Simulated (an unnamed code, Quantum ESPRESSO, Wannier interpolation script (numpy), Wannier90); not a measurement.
# FeGe in the unnamed code and in Quantum ESPRESSO with Wannier90, part 2 of 2

Aim: run one cell of FeGe through two programs and see how far the Hall conductivities agree, and at what cost.

unnamed code, and Quantum ESPRESSO with Wannier90; PBE, plane waves, spinors with spin–orbit coupling; Wannier interpolation.

So far. Step 4 (Berry-phase sums): On the meshes from coarse to fine the Hall conductivity along the spin axis at 300 K reads -64, 1 and 12 S/cm. The value is small, and the last step changes it by about 12. Step 5 (Self-consistent run, Quantum ESPRESSO): The run ends ferromagnetic, in the typed pattern.

The database entry behind the starting cell differs from later determinations by our own check (about 0.2 % short), so it need not match the best structure at ambient conditions.

## (6) Non-self-consistent run

Level of this step: PBE plane-wave DFT on spinors with spin-orbit coupling, PseudoDojo norm-conserving fully relativistic potentials (Quantum ESPRESSO).

This interface needs every point of a uniform mesh, without symmetry, and many empty states for the outer window.

The input, nscf.in:

```
&control
  calculation = 'nscf', prefix = 'w', outdir = './tmp', pseudo_dir = './pseudo', verbosity = 'low'
/
&system
  ibrav = 0, nat = 8, ntyp = 2
  ecutwfc = 68
  occupations = 'smearing', smearing = 'fd', degauss = 0.003675
  nbnd = 282
  noncolin = .true., lspinorb = .true.
  starting_magnetization(1) = 0.262, angle1(1) = 54.7356, angle2(1) = 45.0000
  nosym = .true., noinv = .true.
/
&electrons
  conv_thr = 1e-09, mixing_beta = 0.4, mixing_mode = 'plain', electron_maxstep = 100, diago_full_acc = .true.
/
CELL_PARAMETERS angstrom
 4.68900000 0.00000000 0.00000000
 0.00000000 4.68900000 0.00000000
 0.00000000 0.00000000 4.68900000
ATOMIC_SPECIES
 Fe 1.0 Fe.upf
 Ge 1.0 Ge.upf
ATOMIC_POSITIONS crystal
 Fe 0.13500000 0.13500000 0.13500000
 Fe 0.36500000 0.86500000 0.63500000
 Fe 0.63500000 0.36500000 0.86500000
 Fe 0.86500000 0.63500000 0.36500000
 Ge 0.84200000 0.84200000 0.84200000
 Ge 0.65800000 0.15800000 0.34200000
 Ge 0.34200000 0.65800000 0.15800000
 Ge 0.15800000 0.34200000 0.65800000
K_POINTS crystal
27
 0.0000000000 0.0000000000 0.0000000000 0.03703704
 0.0000000000 0.0000000000 0.3333333333 0.03703704
 0.0000000000 0.0000000000 0.6666666667 0.03703704
 ... (the rest of the uniform mesh)
```

On the command line:

```sh
$ OMP_NUM_THREADS=1 mpirun -n 8 pw.x -nk 8 -in nscf.in > nscf.out
```

What it wrote:

```text
[excerpt: banner, timings and solver notes left out]
[banner, memory and clock lines left out]
     bravais-lattice index     =            0
     lattice parameter (alat)  =       8.8609  a.u.
     unit-cell volume          =     695.7245 (a.u.)^3
     number of atoms/cell      =            8
     number of atomic types    =            2
     number of electrons       =       120.00
     number of Kohn-Sham states=          282
     kinetic-energy cutoff     =      68.0000  Ry
     charge density cutoff     =     272.0000  Ry
[...]
50.6302  50.6373  50.7823  50.8608  51.3778  51.5293  51.7073  51.7914
    53.2741  53.2826  53.6337  53.6442  54.0231  54.0404  54.3565  54.3769
    54.5382  54.5513  55.1352  55.1493  55.4105  55.4516  56.0010  56.0256
    56.2308  56.2677  56.2929  56.3272  56.3445  56.4019  56.7911  56.8776
    57.1231  57.1393
     the Fermi energy is    17.7055 ev
     (compare with:    17.7160 eV, computed in scf)
     XML data file, pseudopotentials, collected wavefunctions
```

## (7) Overlaps, projections and spin matrices

Overlaps between neighbouring points give spreads and the position operator; the spin matrices serve the spin current.

The input, pw2wan.in:

```
&inputpp
  outdir = './tmp', prefix = 'w', seedname = 'w'
  write_mmn = .true., write_amn = .true., write_spn = .true., spn_formatted = .true.
/
```

On the command line:

```sh
$ OMP_NUM_THREADS=1 mpirun -n 8 pw2wannier90.x -in pw2wan.in > pw2wannier90.out
```

What it wrote:

```text
[excerpt: banner, timings and solver notes left out]
[banner, memory and clock lines left out]
     Reading nscf_save data
     ./tmp/w.save/
     IMPORTANT: XC functional enforced from input :
     Exchange-correlation= PBE
                           (   1   4   3   4   0   0   0)
     Any further DFT definition will be discarded
     Please, verify this is what you really want
     Reading collected, re-writing distributed wavefunctions
      Spin CASE ( non-collinear )
  Wannier mode is: standalone
  -----------------
  *** Reading nnkp
  -----------------
[...]
0.135000    0.135000    0.135000  1  1  1    1.000000
[... cut ...]
  *** Compute  A projections
  Number of local k points =       27
  AMN calculated
  ---------------
  *** Compute  M
  ---------------
  Number of local k points =       27
  MMN calculated
  ------------------
  *** Compute  Spin
  ------------------
  Number of local k points =       27
  SPIN calculated
  *** Orbital terms are not computed
  *** SHC terms are not computed
  ----------------
  *** Write bands
  ----------------
  *** Plot info is not printed
  *** Parity info is not printed
  ------------
  *** Stop pp
  ------------
     Internal routines:
     Internal routines:
```

## (8) Wannier90

The subspace is chosen for smoothness across the zone with the frozen states kept; with no localisation steps the functions are the projections of the trial orbitals on that subspace.

The input, w.win:

```
num_wann = 104
num_bands = 210
exclude_bands = 1-72
dis_win_max = 55.88
dis_froz_max = 19.72
dis_num_iter = 100
dis_conv_tol = 1e-7
dis_mix_ratio = 0.8
num_iter = 0
conv_tol = 1e-6
conv_window = 4
num_print_cycles = 50
guiding_centres = true
spinors = true
spn_formatted = true
write_u_matrices = true
begin projections
f=0.135000,0.135000,0.135000:s;p;d
f=0.365000,0.865000,0.635000:s;p;d
f=0.635000,0.365000,0.865000:s;p;d
f=0.865000,0.635000,0.365000:s;p;d
f=0.842000,0.842000,0.842000:s;p
f=0.658000,0.158000,0.342000:s;p
f=0.342000,0.658000,0.158000:s;p
f=0.158000,0.342000,0.658000:s;p
end projections
begin unit_cell_cart
ang
 4.68900000 0.00000000 0.00000000
 0.00000000 4.68900000 0.00000000
 0.00000000 0.00000000 4.68900000
end unit_cell_cart
begin atoms_frac
Fe 0.13500000 0.13500000 0.13500000
Fe 0.36500000 0.86500000 0.63500000
Fe 0.63500000 0.36500000 0.86500000
Fe 0.86500000 0.63500000 0.36500000
Ge 0.84200000 0.84200000 0.84200000
Ge 0.65800000 0.15800000 0.34200000
Ge 0.34200000 0.65800000 0.15800000
Ge 0.15800000 0.34200000 0.65800000
end atoms_frac
mp_grid = 3 3 3
begin kpoints
 0.0000000000 0.0000000000 0.0000000000
 0.0000000000 0.0000000000 0.3333333333
 0.0000000000 0.0000000000 0.6666666667
 ... (the rest of the uniform mesh)
end kpoints
```

On the command line:

```sh
$ OMP_NUM_THREADS=1 mpirun -n 8 wannier90.x w > wannier90.out
```

What it wrote:

```text
[excerpt: banners, tables of k-points and intermediate centres left out]
                                    SYSTEM
                                    ------
                              Lattice Vectors (Ang)
                    a_1     4.689000   0.000000   0.000000
                    a_2     0.000000   4.689000   0.000000
                    a_3     0.000000   0.000000   4.689000
                   Unit Cell Volume:     103.09573  (Ang^3)
                        Reciprocal-Space Vectors (Ang^-1)
                    b_1     1.339984   0.000000   0.000000
[...]
 All done: wannier90 exiting
```

Wannier90's subspace iteration was stopped at its cap, which is common practice; the check of the interpolation is the first test of the model.

This step gave:

| Item | Value |
| --- | --- |
| gauge-invariant spread | 71.64 Å² |
| diagonal spread | 0.003725 Å² |
| off-diagonal spread | 56.23 Å² |
| total spread | 127.9 Å² |

Interpolated by postw90 (geninterp) along a path through the zone, the model misses the run's bands near the Fermi energy by 15 meV r.m.s. (147 meV at most).

## (9) Interpolation on dense meshes

The same sums are made on Wannier90's model.

A script takes Wannier90's subspace and gauge as they are, with no iterations of its own, and reads the exact spin matrices. Pairs of states closer than 0.02 eV are damped in the spin and orbital sums (the key broadening serves the optics alone). Meshes are rounded to multiples of the Wannier mesh, and the results are averaged over the point group, which imposes its zeros and equalities. The key l_leaves_out drops the listed p shells from the orbital operator. Vectors are given as (σ_yz, σ_zx, σ_xy). The axis is that of the majority spin, which the programs print as a positive magnetization (up less down electrons); the magnetic moment of electrons points against their spin, so papers that count along it give the other sign.

The input, berry.in:

```
seed = w
model = wannier90
reduce_mesh = true
fermi_energy = 17.71599
temperature = 300
threads = 8
electrons = 48
moments = 0.745 0.745 0.745  0.728 0.758 0.742  0.742 0.728 0.758  0.758 0.742 0.728  -0.037 -0.037 -0.037  -0.037 -0.037 -0.037  -0.037 -0.037 -0.037  -0.037 -0.037 -0.037
meshes = 12 12 12  27 27 27  39 39 39
outer_window = 4.14 55.88
frozen_window = 4.14 19.72
l_leaves_out = 2 5 8 11  # p shells of the metals
broadening = 0.2
plane = -0.5 -0.5 -0.0  1 0 0  0 1 0
plane_points = 61
node_window = 0.2
node_mesh = 10
```

On the command line:

```sh
$ python berry.py berry.in
```

What it wrote:

```text
Wannier interpolation of Berry-phase quantities

 bands 210, functions 104, k-points 27 (3 3 3), neighbours 6
 states in the outer window: 198 to 208; frozen: 57 to 59
 subspace: Omega_I = 71.6404 A^2 [...]; least singular value of the projections 3.26e-01; [...]; share on the trial orbitals 0.9655
 total spread 127.8716 A^2
   n      centre (A)                     spread (A^2)
   1    0.6278    0.6279    0.6278     1.8621
   2    0.6277    0.6277    0.6277     1.8576
   3    0.5997    0.6344    0.7181     1.8698
   4    0.5989    0.6343    0.7224     1.8811
   5    0.7188    0.6004    0.6342     1.8695
   6    0.7217    0.5982    0.6345     1.8814
[...]
sums are averaged over 3 operations of the point group (0 with time reversal)
 Fermi level of the model for 48 electrons at 300 K: 17.7200 eV (+4 meV from the typed one)
 model ready after 24 s

 anomalous Hall conductivity at the Fermi level (S/cm)
   mesh            T = 0: yz          zx          xy    |  T: yz          zx          xy       seconds   points summed
   12   12   12         14.4        14.4        14.4  |       -43.4       -43.4       -43.4       8.8      1728
   27   27   27        -47.8       -47.8       -47.8  |       -18.3       -18.3       -18.3      32.9      6723
   39   39   39        -30.3       -30.3       -30.3  |       -21.2       -21.2       -21.2      99.8     20007
 mesh 12 12 12: spin Hall z:xy x:yz y:zx      80.7      80.7      80.7; orbital    1245.6    1245.6    1245.6; Nernst   0.453   0.453   0.453
 mesh 27 27 27: spin Hall z:xy x:yz y:zx     104.1     104.1     104.1; orbital    1264.7    1264.7    1264.7; Nernst   0.506   0.506   0.506
 mesh 39 39 39: spin Hall z:xy x:yz y:zx     105.5     105.5     105.5; orbital    1264.2    1264.2    1264.2; Nernst   0.429   0.429   0.429
 largest part removed by the averaging on the shifted mesh 12 12 12 (noise of model and mesh): ahc 30, shc 56, ohc 22

 at the Fermi level, T = 300 K: states below 48.000, density of states 7.583 /eV a cell
 anomalous Nernst conductivity yz zx xy (A/(m K)):     0.429     0.429     0.429
 plasma energies xx yy zz (eV):    2.297    2.297    2.297
 spin moment of the model (muB):    2.688    2.688    2.688
 orbital moment about the atoms (muB):   0.1259   0.1259   0.1259
 spin Hall conductivity ((hbar/e) S/cm); rows current, columns field
   x        -0.7      -45.7       -5.3
           -10.8       -0.5      105.5
           -40.9        0.0       -3.3
   y        -3.3      -40.9        0.0
            -5.3       -0.7      -45.7
           105.5      -10.8       -0.5
   z        -0.5      105.5      -10.8
             0.0       -3.3      -40.9
           -45.7       -5.3       -0.7
 orbital (atom-centred) Hall conductivity ((hbar/e) S/cm); rows current, columns field
   x        10.4       -4.6      -12.3
            19.4       -3.1     1264.2
             1.1    -1342.7       -1.3
   y        -1.3        1.1    -1342.7
           -12.3       10.4       -4.6
          1264.2       19.4       -3.1
   z        -3.1     1264.2       19.4
         -1342.7       -1.3        1.1
            -4.6      -12.3       10.4
 Berry curvature dipole D_ab:   0.0203  -0.0039   0.0334   0.0334   0.0203  -0.0039  -0.0039   0.0334   0.0203

[...]
curvature map on 61 x 61 points: largest |Omega| x y z (A^2)     1154.4     1486.6      994.0

 touching points of neighbouring bands within 0.2 eV: 40 found (59 s; the search isn't exhaustive)
    k (fractional)              lower band  E-EF (eV)  Chern number
  -0.2869  -0.2869  -0.2869       48      -0.040       +1
  -0.4856   0.0105   0.0190       47       0.066 line or unresolved
   0.0105   0.0190  -0.4856       47       0.066 line or unresolved
   0.0190  -0.4856   0.0105       47       0.066 line or unresolved
  -0.1814  -0.1814  -0.1814       49       0.122       -1
   0.4536   0.4572   0.0059       50       0.102 line or unresolved
   0.0059   0.4536   0.4572       50       0.102 line or unresolved
   0.4572   0.0059   0.4536       50       0.102 line or unresolved
   0.0154   0.1068   0.0104       47       0.080       -1
   0.0104   0.0154   0.1068       47       0.080       -1
   0.1068   0.0104   0.0154       47       0.080       -1
   0.4527   0.4527   0.4527       50      -0.137 line or unresolved
   0.2230   0.2230   0.2230       49       0.043 line or unresolved
   0.0094   0.0094   0.0094       48       0.164       +2
   0.3108   0.3032   0.3061       48      -0.075 line or unresolved
   0.3032   0.3061   0.3108       48      -0.075 line or unresolved
   0.3061   0.3108   0.3032       48      -0.075 line or unresolved
   0.2261  -0.2059   0.2069       48       0.059       -1
   0.2069   0.2261  -0.2059       48       0.059       -1
  -0.2059   0.2069   0.2261       48       0.059       -1
  -0.3564   0.1790   0.4855       49       0.086 line or unresolved
   0.1790   0.4855  -0.3564       49       0.086 line or unresolved
   0.4855  -0.3564   0.1790       49       0.086 line or unresolved
  -0.3820   0.1561  -0.4945       50       0.091 line or unresolved
  -0.4945  -0.3820   0.1561       50       0.091 line or unresolved
   0.1561  -0.4945  -0.3820       50       0.091 line or unresolved
   0.4798  -0.0504  -0.3918       49       0.124 line or unresolved
  -0.3918   0.4798  -0.0504       49       0.124 line or unresolved
  -0.0504  -0.3918   0.4798       49       0.124 line or unresolved
   0.3128  -0.3250  -0.2795       48      -0.064 line or unresolved
  -0.3250  -0.2795   0.3128       48      -0.064 line or unresolved
  -0.2795   0.3128  -0.3250       48      -0.064 line or unresolved
   0.3772  -0.2282  -0.4602       50       0.047 line or unresolved
  -0.4602   0.3772  -0.2282       50       0.047 line or unresolved
  -0.2282  -0.4602   0.3772       50       0.047 line or unresolved
  -0.3127   0.2891   0.3547       48      -0.084 line or unresolved
   0.2891   0.3547  -0.3127       48      -0.084 line or unresolved
   0.3547  -0.3127   0.2891       48      -0.084 line or unresolved
  -0.4397   0.0468  -0.4760       50       0.096 line or unresolved
  -0.4760  -0.4397   0.0468       50       0.096 line or unresolved

 done after 274 s
```

Run time: 4.6 min. Hardware: 8 threads; peak memory 1.3 GiB.

The model follows the run's bands within 1.5 eV of the Fermi energy to 15 meV r.m.s. and 147 meV at worst, inside the 50 and 400 meV that were set as limits.

On the meshes from coarse to fine the Hall conductivity along the spin axis at 300 K reads -75, -32 and -37 S/cm. The last step changes it by about 13 %, so the sum is not converged.

## (10) The two chains compared

Potentials: norm-conserving in the unnamed code, norm-conserving in Quantum ESPRESSO (the same PseudoDojo files). Cutoffs 860 and 925.2 eV, self-consistent meshes 4×4×4 and 4×4×4, smearing 0.05 and 0.05 eV.

| quantity | unnamed code | Quantum ESPRESSO |
| --- | --- | --- |
| Hall conductivity along the spin axis (S/cm) | 12 | -37 |
| miss along the path near the Fermi energy, r.m.s. (eV) | 0.02090 | 0.0149 |

The runs together, line yz. Table of anomalous Hall conductivity, yz by shift of the Fermi energy, zero at the neutral filling:

```
shift of the Fermi energy (eV)  unnamed (S/cm)  Quantum ESPRESSO (S/cm)
                         -1.50           45.9                     47.1
                         -1.40           -107                    -36.1
                         -1.35           -201                     -141
                         -1.25          -65.1                     -102
                         -1.20             36                      6.8
                         -1.10            133                      112
                         -1.00          -76.1                     -103
                         -0.95          -93.2                     -128
                         -0.85           -117                     -124
                         -0.75           -177                     -191
                         -0.70           -298                     -295
                         -0.60           -386                     -364
                         -0.55           -306                     -274
                         -0.45           -227                     -229
                         -0.35           -260                     -255
                         -0.30           -221                     -215
                         -0.20           -163                     -158
                         -0.10           -2.2                     -1.3
                         -0.05           22.7                     13.2
                          0.00              7                    -21.2
                          0.05          -23.6                    -42.4
                          0.10          -18.6                    -24.8
                          0.20          -19.5                    -10.8
                          0.30            -30                      -14
                          0.35          -32.7                    -26.8
                          0.45          -59.5                    -56.8
                          0.55          -63.7                    -66.8
                          0.60          -63.3                    -71.7
                          0.70           -104                     -118
                          0.75           -102                     -118
                          0.85          -40.6                    -59.9
                          0.95          -55.8                    -31.6
                          1.00            -37                    -19.9
                          1.10          -48.2                    -51.3
                          1.20          -46.6                    -37.3
                          1.25          -41.8                    -35.2
                          1.35          -38.3                    -27.9
                          1.40          -57.6                    -39.4
                          1.50          -74.8                    -83.3
```

## (11) Results

| Item | Value |
| --- | --- |
| Hall conductivity along the spin axis, the unnamed code | 12 S/cm |
| Hall conductivity along the spin axis, Quantum ESPRESSO | -37 S/cm |

In words: At the Fermi energy the Hall values are small in both programs, 12 and -37. In doubt for the unnamed code: the Hall value (on the coarsest mesh the averaging over the point group removed a part that isn't small against it; on a common mesh the model from a second program gives -21.2 against 7 for one component). A shift of the Fermi energy by ±0.1 eV moves the largest component of the unnamed-code model between -23.6 and 22.7 S/cm, so doping, disorder or another functional can change it much. In doubt for Quantum ESPRESSO: the Hall value (on the coarsest mesh the averaging over the point group removed a part that isn't small against it; on a common mesh the model from a second program gives 7 against -21.2 for one component). Over the scan the two curves (yz) lie furthest apart at a shift of -1.40 eV (-107 against -36.1), which is 18 % of the larger curve's peak. Both models are summed by one script on like meshes, so this tests the states and the Wannier functions, not the sum. The spin operators differ too: projected for the unnamed code, exact for Quantum ESPRESSO. postw90, at 0 K, on coarse meshes and at the typed Fermi energy, gives a Hall vector of (-25, -66, -58) S/cm on 12×12×12; sums at 0 K on such meshes scatter widely, and this one lies far from the dense value. The self-consistent runs give net moments of 4.56 and 4.57 μB a cell. No headline spin Hall value is taken, since the listed components don't have their spin along these moments. Only the intrinsic part is computed; wherever there are carriers, scattering adds side-jump and skew parts of either sign. The typed magnetic state was kept; it was not shown to be the lowest, and a real sample may order otherwise.

[Logs and program files are shortened in this print: banners, set-up blocks, solver, clock and traceback lines can be left out without a mark of their own.]

[Logs are printed without paths, hosts, clocks, repeated set-up lines and the standing remarks that a program may print on its own settings, such as how far it seeks lower states.]

[Hosts, paths, dates, database ids (printed as entryN), source tags and the programs' standing remarks are cut or masked in the printed files.]

[Where a cell is said to come from a database of computed structures, the database is the Materials Project.]

[Lattice constants of own cells that a recipe calls measured were typed without a cited source.]

[This study's Quantum ESPRESSO runs used version 7.5.]
